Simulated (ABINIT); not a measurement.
BP (F-43m), treated twice.

```
B P
1.0
     0.00000    2.26900    2.26900
     2.26900    0.00000    2.26900
     2.26900    2.26900    0.00000
B P
1 1
Direct
  0.00000 0.00000 0.00000
  0.25000 0.25000 0.25000
```

The cell and positions come from the Crystallography Open Database and are kept as given unless a step says otherwise.

The first (ABINIT, G0W0 on PBE, norm-conserving files, 6×6×6 mesh, 25 bands, screening to 106.1 eV, Godby-Needs plasmon pole) moved the gap on the mesh from 1.35 eV to 1.93 eV.

**Question.** What gap does the second give (ABINIT, evGW0 on PBE, norm-conserving files, 6×6×6 mesh, 25 bands, screening to 106.1 eV, Godby-Needs plasmon pole, carried to self-consistency)?

2.01 eV, that is +0.09 eV from the first. Updating the levels in G widens the gap a little.

A denser mesh or path gives a starting gap of 1.26 eV: the GW mesh misses a band edge, so its gaps are not the fundamental one.

Wall times in the study that this comes from, which may hold more runs than are used here (ABINIT, PBE, BP, 2 atoms, cutoff 34 Ha), all on 4 MPI ranks of Arm Neoverse V2, shared host:

| run | k-mesh | bands | screening cutoff | frequencies | runs | wall time |
| --- | --- | --- | --- | --- | --- | --- |
| SCF | 8×8×8 | – | – | – | 1 | 3.4 s |
| states at fixed density | 6×6×6 | 29 | – | – | 1 | 3.2 s |
| screening | 6×6×6 | 25 | 3.9 Ha | plasmon pole | 1 | 7.9 s |
| G0W0 self-energy | 6×6×6 | 25 | 3.9 Ha | plasmon pole | 1 | 2.3 s |
| evGW0 self-energy, one cycle | 6×6×6 | 25 | 3.9 Ha | plasmon pole | 3 | 25 s each |

Each time is that of one step. Some steps read the files of earlier runs, which need not all be listed here.

[Paths, hosts, dates, memory and timing lines, banners, echoed tables and standing remarks are left out of the program output.]

[Logs are printed without paths, hosts, clocks, repeated set-up lines and the standing remarks that a program may print on its own settings, such as how far it seeks lower states.]

[Runs of the session that timed out or met a known fault of the program may be left out.]

[Hosts, paths, dates, database ids (printed as entryN), source tags and the programs' standing remarks are cut or masked in the printed files.]

[G0W0 gaps are taken among the corrected bands and points alone; a level outside them can change the order at an edge.]

[Where the unnamed code stands beside ABINIT at settings called matched, ABINIT's density can come from a denser mesh and the files from another edition; pairs whose starting gaps differed by over 0.03 eV were left out, so agreement reads better than it is.]
